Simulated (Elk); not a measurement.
## Optical spectrum of Si2Mo, level by level

Settings are changed, step by step, from a base run on Si2Mo. The cell comes from an older database entry, whose edges can differ from later determinations, mostly by under a per cent.

Main program and level: Elk 11.2.3 (patched build); DFT, LDA, all-electron APW+lo, Dirac cores, scalar-relativistic bands, independent-particle optical response without local fields.

This is a report of a sequence of runs, with most program output left out.

The database entry behind the starting cell is an old determination (1927), so it need not match the best structure at ambient conditions.

### Step 1. The starting structure

Symmetry: I4/mmm, No. 139, tetragonal system. Conventional cell: a = 3.200 Å, b = 3.200 Å, c = 7.861 Å, α = 90.00°, β = 90.00°, γ = 90.00°. Nearest to Mo lie 10 Si at 2.62 Å. Nearest to Si lie 5 Si at 2.61 to 2.63 Å and 5 Mo at 2.62 Å. Farther neighbours are not listed.

### Step 2. Ground state

First the ground state: is it a metal or has it a gap?

This step: DFT, LDA, all-electron APW+lo, Dirac cores, scalar-relativistic bands, ground state (Elk 11.2.3 (patched build)).

elk.in reads:

```
tasks
  0
  120

xctype
  3

nempty
  9

lorbcnd
  .true.

rgkmax
  7.0

swidth
  0.0018375

maxscl
  100

epsengy
  1e-05

sppath
  './'

avec
  -3.023561799401 3.023561799401 7.427568532842
  3.023561799401 -3.023561799401 7.427568532842
  3.023561799401 3.023561799401 -7.427568532842

atoms
  2
  'Mo.in'
  1
  0.000000000000 0.000000000000 0.000000000000   0.000 0.000 0.000
  'Si.in'
  2
  0.667000000000 0.667000000000 0.000000000000   0.000 0.000 0.000
  0.333000000000 0.333000000000 0.000000000000   0.000 0.000 0.000

ngridk
  11 11 11
```

Started as:

```sh
$ OMP_NUM_THREADS=4 elk
```

Elapsed: 21 s, on 4 threads of Arm Neoverse V1, shared host; peak memory 0.12 GiB; 77 s of CPU time.

Numbers from this step:

```
total energy           : -4624 Ha
Fermi energy           : 11.71 eV
DOS at the Fermi level : 0.3768 states/eV/cell
```

There are states at the Fermi level within the smearing, so the occupations stay smeared and the carriers get a Drude term.

### Step 3. Independent particles

With the density converged, the vertical transitions are summed over the zone.

This step: DFT, LDA, all-electron APW+lo, Dirac cores, scalar-relativistic bands, independent-particle optical response without local fields (Elk 11.2.3 (patched build)).

Edit elk.in of step 2 so:

```diff
@@ -1,4 +1,10 @@
 tasks
-  0
-  120
+  121
+
+optcomp
+  1 1
+  3 3
+
+intraband
+  .true.
 
@@ -17,9 +23,7 @@
 swidth
-  0.0018375
+  0.0055124
 
-maxscl
-  100
-
-epsengy
-  1e-05
+wplot
+  400 100 0
+  0.0 0.58799
```

Started as:

```sh
$ OMP_NUM_THREADS=4 elk
```

Wall time 3.5 s (4 threads); peak memory 0.04 GiB.

This step gave:

| Item | Value |
| --- | --- |
| Drude plasma energy, first axis | 2.427 eV |

Sum at mesh points, not converged in k. Im ε against photon energy; read off at these points:

| photon energy (eV) | E ∥ x | E ∥ z |
| --- | --- | --- |
| 0.50 | 9.77 | 11.7 |
| 1.00 | 5.49 | 4.27 |
| 1.50 | 5.81 | 10.0 |
| 2.00 | 5.58 | 16.3 |
| 2.50 | 13.5 | 37.3 |
| 2.72 | 15.3 | 41.0 |
| 3.00 | 15.8 | 33.9 |
| 3.50 | 21.8 | 24.0 |
| 3.88 | 31.5 | 22.0 |
| 4.00 | 30.3 | 20.2 |
| 4.50 | 23.0 | 16.9 |
| 5.00 | 21.1 | 13.9 |
| 5.50 | 23.0 | 16.9 |
| 6.00 | 20.6 | 20.0 |
| 6.50 | 15.3 | 19.0 |
| 7.00 | 11.7 | 15.8 |
| 7.50 | 8.05 | 10.2 |
| 8.00 | 5.87 | 6.27 |
| 8.50 | 4.86 | 4.48 |
| 9.00 | 4.06 | 3.82 |
| 9.50 | 3.48 | 2.68 |
| 10.00 | 2.38 | 1.83 |
| 10.50 | 1.83 | 1.75 |
| 11.00 | 1.63 | 1.17 |
| 11.50 | 1.45 | 1.02 |
| 12.00 | 1.23 | 0.827 |
| 12.50 | 1.20 | 0.714 |
| 13.00 | 0.968 | 0.652 |
| 13.50 | 0.838 | 0.660 |
| 14.00 | 0.696 | 0.542 |
| 14.50 | 0.635 | 0.490 |
| 15.00 | 0.511 | 0.429 |
| 15.50 | 0.503 | 0.366 |

The Im ε (E ∥ x) has its highest peak at 3.88 eV.

### Step 4. Ground state with PBE

The potential changes, so the ground state is converged anew from the last density.

This step: DFT, PBE, all-electron APW+lo, Dirac cores, scalar-relativistic bands, ground state (Elk 11.2.3 (patched build)).

Edit elk.in of step 3 so:

```diff
@@ -1,13 +1,7 @@
 tasks
-  121
-
-optcomp
-  1 1
-  3 3
-
-intraband
-  .true.
+  1
+  120
 
 xctype
-  3
+  20
 
@@ -23,7 +17,9 @@
 swidth
-  0.0055124
+  0.0018375
 
-wplot
-  400 100 0
-  0.0 0.58799
+maxscl
+  100
+
+epsengy
+  1e-05
```

Started as:

```sh
$ OMP_NUM_THREADS=4 elk
```

Elapsed: 26 s, on 4 threads; peak memory 0.12 GiB.

Read-outs, printed or worked out from the files:

```
total energy           : -4630 Ha
Fermi energy           : 11.97 eV
DOS at the Fermi level : 0.3826 states/eV/cell
```

### Step 5. Functional PBE

The cell stays as it is, so only the potential changes with the functional.

This step: DFT, PBE, all-electron APW+lo, Dirac cores, scalar-relativistic bands, independent-particle optical response without local fields (Elk 11.2.3 (patched build)).

Edit elk.in of step 4 so:

```diff
@@ -1,4 +1,10 @@
 tasks
-  1
-  120
+  121
+
+optcomp
+  1 1
+  3 3
+
+intraband
+  .true.
 
@@ -17,9 +23,7 @@
 swidth
-  0.0018375
+  0.0055124
 
-maxscl
-  100
-
-epsengy
-  1e-05
+wplot
+  400 100 0
+  0.0 0.58799
```

Started as:

```sh
$ OMP_NUM_THREADS=4 elk
```

Wall time 3.5 s (4 threads); peak memory 0.04 GiB; 14 s of CPU time.

Numbers from this step:

* Drude plasma energy, first axis: 2.401 eV

The runs together, line E ∥ x. Table of Im ε, E ∥ x by photon energy; read off at these points:

| photon energy (eV) | base run | functional PBE |
| --- | --- | --- |
| 0.50 | 9.77 | 9.59 |
| 1.00 | 5.49 | 5.52 |
| 1.50 | 5.81 | 5.74 |
| 2.00 | 5.58 | 5.25 |
| 2.50 | 13.5 | 13.4 |
| 3.00 | 15.8 | 15.1 |
| 3.50 | 21.8 | 20.1 |
| 3.88 | 31.5 | 30.5 |
| 3.92 | 31.1 | 30.7 |
| 4.00 | 30.3 | 30.0 |
| 4.50 | 23.0 | 23.7 |
| 5.00 | 21.1 | 21.0 |
| 5.50 | 23.0 | 23.5 |
| 6.00 | 20.6 | 21.1 |
| 6.50 | 15.3 | 15.3 |
| 7.00 | 11.7 | 12.1 |
| 7.50 | 8.05 | 8.30 |
| 8.00 | 5.87 | 5.90 |
| 8.50 | 4.86 | 4.92 |
| 9.00 | 4.06 | 4.14 |
| 9.50 | 3.48 | 3.51 |
| 10.00 | 2.38 | 2.53 |
| 10.50 | 1.83 | 1.85 |
| 11.00 | 1.63 | 1.63 |
| 11.50 | 1.45 | 1.47 |
| 12.00 | 1.23 | 1.25 |
| 12.50 | 1.20 | 1.21 |
| 13.00 | 0.968 | 0.964 |
| 13.50 | 0.838 | 0.848 |
| 14.00 | 0.696 | 0.707 |
| 14.50 | 0.635 | 0.627 |
| 15.00 | 0.511 | 0.500 |
| 15.50 | 0.503 | 0.515 |

The Drude plasma energy along the first axis goes from 2.43 to 2.40 eV, at about the same cost with the bands' step included (this step alone took 3.5 s, against 3.5 s).

### Step 6. Ground state with TB-mBJ

This step: DFT, mBJ, all-electron APW+lo, Dirac cores, scalar-relativistic bands, ground state (Elk 11.2.3 (patched build)).

Edit elk.in of step 5 so:

```diff
@@ -1,13 +1,10 @@
 tasks
-  121
-
-optcomp
-  1 1
-  3 3
-
-intraband
-  .true.
+  1
+  120
 
 xctype
-  20
+  100 208 12
+
+metagga
+  .true.
 
@@ -23,7 +20,9 @@
 swidth
-  0.0055124
+  0.0018375
 
-wplot
-  400 100 0
-  0.0 0.58799
+maxscl
+  100
+
+epsengy
+  1e-05
```

Started as:

```sh
$ OMP_NUM_THREADS=4 elk
```

The job ended after 2.2 min (4 threads; peak memory 0.22 GiB).

This step gave:

```
Fermi energy           : 11.52 eV
DOS at the Fermi level : 0.3495 states/eV/cell
```

### Step 7. Functional TB-mBJ

TB-mBJ opens gaps towards measured values at semilocal cost, and tends to narrow the bands.

This step: DFT, mBJ, all-electron APW+lo, Dirac cores, scalar-relativistic bands, independent-particle optical response without local fields (Elk 11.2.3 (patched build)).

Edit elk.in of step 6 so:

```diff
@@ -1,4 +1,10 @@
 tasks
-  1
-  120
+  121
+
+optcomp
+  1 1
+  3 3
+
+intraband
+  .true.
 
@@ -20,9 +26,7 @@
 swidth
-  0.0018375
+  0.0055124
 
-maxscl
-  100
-
-epsengy
-  1e-05
+wplot
+  400 100 0
+  0.0 0.58799
```

Started as:

```sh
$ OMP_NUM_THREADS=4 elk
```

Wall time 3.7 s (4 threads); peak memory 0.05 GiB.

This step gave:

```
Drude plasma energy, first axis : 2.181 eV
```

TB-mBJ gaps from this build of Elk lie 0.1 to 0.25 eV off published all-electron values in test cases.

The runs together, line E ∥ x. Table of Im ε, E ∥ x by photon energy; read off at these points:

| photon energy (eV) | base run | functional TB-mBJ |
| --- | --- | --- |
| 0.50 | 9.77 | 10.9 |
| 1.00 | 5.49 | 6.13 |
| 1.50 | 5.81 | 4.59 |
| 2.00 | 5.58 | 5.17 |
| 2.50 | 13.5 | 12.7 |
| 3.00 | 15.8 | 13.8 |
| 3.50 | 21.8 | 19.7 |
| 3.88 | 31.5 | 29.8 |
| 4.00 | 30.3 | 30.1 |
| 4.50 | 23.0 | 24.6 |
| 5.00 | 21.1 | 21.0 |
| 5.50 | 23.0 | 23.8 |
| 6.00 | 20.6 | 21.6 |
| 6.50 | 15.3 | 15.1 |
| 7.00 | 11.7 | 11.8 |
| 7.50 | 8.05 | 8.06 |
| 8.00 | 5.87 | 5.83 |
| 8.50 | 4.86 | 4.98 |
| 9.00 | 4.06 | 4.21 |
| 9.50 | 3.48 | 3.54 |
| 10.00 | 2.38 | 2.45 |
| 10.50 | 1.83 | 1.80 |
| 11.00 | 1.63 | 1.54 |
| 11.50 | 1.45 | 1.45 |
| 12.00 | 1.23 | 1.31 |
| 12.50 | 1.20 | 1.23 |
| 13.00 | 0.968 | 0.980 |
| 13.50 | 0.838 | 0.855 |
| 14.00 | 0.696 | 0.698 |
| 14.50 | 0.635 | 0.683 |
| 15.00 | 0.511 | 0.501 |
| 15.50 | 0.503 | 0.544 |

The Drude plasma energy along the first axis goes from 2.43 to 2.18 eV, at 5.4 times the base run's time with the bands' step included (this step alone took 3.7 s, against 3.5 s).

### Step 8. Ground state with TB-mBJ and spin-orbit coupling

This step: DFT, mBJ, all-electron APW+lo, Dirac cores, scalar-relativistic bands with second-variational spin-orbit coupling, ground state (Elk 11.2.3 (patched build)).

Edit elk.in of step 7 so:

```diff
@@ -1,10 +1,4 @@
 tasks
-  121
-
-optcomp
-  1 1
-  3 3
-
-intraband
-  .true.
+  1
+  120
 
@@ -25,8 +19,16 @@
 
+spinorb
+  .true.
+
+cmagz
+  .true.
+
 swidth
-  0.0055124
+  0.0018375
 
-wplot
-  400 100 0
-  0.0 0.58799
+maxscl
+  100
+
+epsengy
+  1e-05
```

Started as:

```sh
$ OMP_NUM_THREADS=4 elk
```

The job ended after 20 min (4 threads; peak memory 0.58 GiB; 77 min of CPU time).

Read-outs, printed or worked out from the files:

```
Fermi energy           : 11.53 eV
DOS at the Fermi level : 0.3489 states/eV/cell
total moment           : -1.76e-23 μB
```

### Step 9. Spin-orbit coupling, TB-mBJ

Does spin-orbit coupling matter here? It needs spinor wave functions, so it costs several times more.

This step: DFT, mBJ, all-electron APW+lo, Dirac cores, scalar-relativistic bands with second-variational spin-orbit coupling, independent-particle optical response without local fields (Elk 11.2.3 (patched build)).

Edit elk.in of step 8 so:

```diff
@@ -1,4 +1,10 @@
 tasks
-  1
-  120
+  121
+
+optcomp
+  1 1
+  3 3
+
+intraband
+  .true.
 
@@ -26,9 +32,7 @@
 swidth
-  0.0018375
+  0.0055124
 
-maxscl
-  100
-
-epsengy
-  1e-05
+wplot
+  400 100 0
+  0.0 0.58799
```

Started as:

```sh
$ OMP_NUM_THREADS=4 elk
```

The job ended after 13 s (4 threads; peak memory 0.05 GiB; 54 s of CPU time).

Read-outs, printed or worked out from the files:

- Drude plasma energy, first axis: 2.173 eV

TB-mBJ gaps from this build of Elk lie 0.1 to 0.25 eV off published all-electron values in test cases.

The runs together, line E ∥ x. The Im ε, E ∥ x by photon energy; read off at these points:

| photon energy (eV) | functional TB-mBJ | spin-orbit coupling, TB-mBJ |
| --- | --- | --- |
| 0.50 | 10.9 | 10.8 |
| 1.00 | 6.13 | 6.19 |
| 1.50 | 4.59 | 4.57 |
| 2.00 | 5.17 | 5.22 |
| 2.50 | 12.7 | 12.8 |
| 3.00 | 13.8 | 13.9 |
| 3.50 | 19.7 | 19.9 |
| 4.00 | 30.1 | 30.0 |
| 4.50 | 24.6 | 24.6 |
| 5.00 | 21.0 | 21.0 |
| 5.50 | 23.8 | 23.8 |
| 5.56 | 23.9 | 23.9 |
| 6.00 | 21.6 | 21.4 |
| 6.50 | 15.1 | 15.2 |
| 7.00 | 11.8 | 11.8 |
| 7.50 | 8.06 | 8.08 |
| 8.00 | 5.83 | 5.84 |
| 8.50 | 4.98 | 4.99 |
| 9.00 | 4.21 | 4.20 |
| 9.50 | 3.54 | 3.53 |
| 10.00 | 2.45 | 2.45 |
| 10.50 | 1.80 | 1.80 |
| 11.00 | 1.54 | 1.54 |
| 11.50 | 1.45 | 1.45 |
| 12.00 | 1.31 | 1.31 |
| 12.50 | 1.23 | 1.23 |
| 13.00 | 0.980 | 0.981 |
| 13.50 | 0.855 | 0.854 |
| 14.00 | 0.698 | 0.699 |
| 14.50 | 0.683 | 0.683 |
| 15.00 | 0.501 | 0.502 |
| 15.50 | 0.544 | 0.544 |

Against “functional TB-mBJ”: The Drude plasma energy along the first axis goes from 2.18 to 2.17 eV, at 8.9 times that run's time with the bands' step included (this step alone took 13 s, against 3.7 s).

### Step 10. Runs side by side

Times include the step that made the bands; memory is that of the last step alone.

Times are for 4 threads of Arm Neoverse V1, shared host. The runs compared:

| no. | run | Drude plasma energy, first axis (eV) | time | memory (GiB) |
| --- | --- | --- | --- | --- |
| 1 | independent particles | 2.427 | 25 s | 0.04 |
| 2 | functional PBE | 2.401 | 30 s | 0.04 |
| 3 | functional TB-mBJ | 2.181 | 2.2 min | 0.05 |
| 4 | spin-orbit coupling, TB-mBJ | 2.173 | 20 min | 0.05 |

### Step 11. Outcome

| Quantity | Value |
| --- | --- |
| Drude plasma energy, first axis | 2.43 eV |

The Drude plasma energy along the first axis moves most in “functional TB-mBJ” (-10 %) and “functional PBE” (-1 %). It changes by under 1 % in “spin-orbit coupling, TB-mBJ, against functional TB-mBJ”. Along x the bare Drude plasma energy is 2.4 eV; Re ε first rises through zero at 0.50 eV, far lower, because interband transitions screen the carriers. Im ε is 9.7 there, so the loss peak at that energy is weak. Across the runs of step 10 the Drude plasma energy, first axis runs from 2.17 eV (spin-orbit coupling, TB-mBJ) to 2.43 eV (independent particles), while the wall time spans a factor of 48. The carriers' damping of 0.15 eV is typed, not computed; at 0.8 eV the carriers give 28 % of Im ε along the first axis; the rest comes from the sum over bands, which at low energy also holds close bands and the noise of the mesh. In the base run the sum runs over mesh points 0.25 Å⁻¹ apart with no interpolation, so peaks are partly noise of the mesh, and the Drude plasma energy, a sum over the Fermi surface, isn't converged.

[Machine, clock and banner lines and Python warnings are left out of the logs.]

[Logs are printed without paths, hosts, clocks, repeated set-up lines and the standing remarks that a program may print on its own settings, such as how far it seeks lower states.]

[Hosts, paths, dates, database ids (printed as entryN), source tags and the programs' standing remarks are cut or masked in the printed files.]
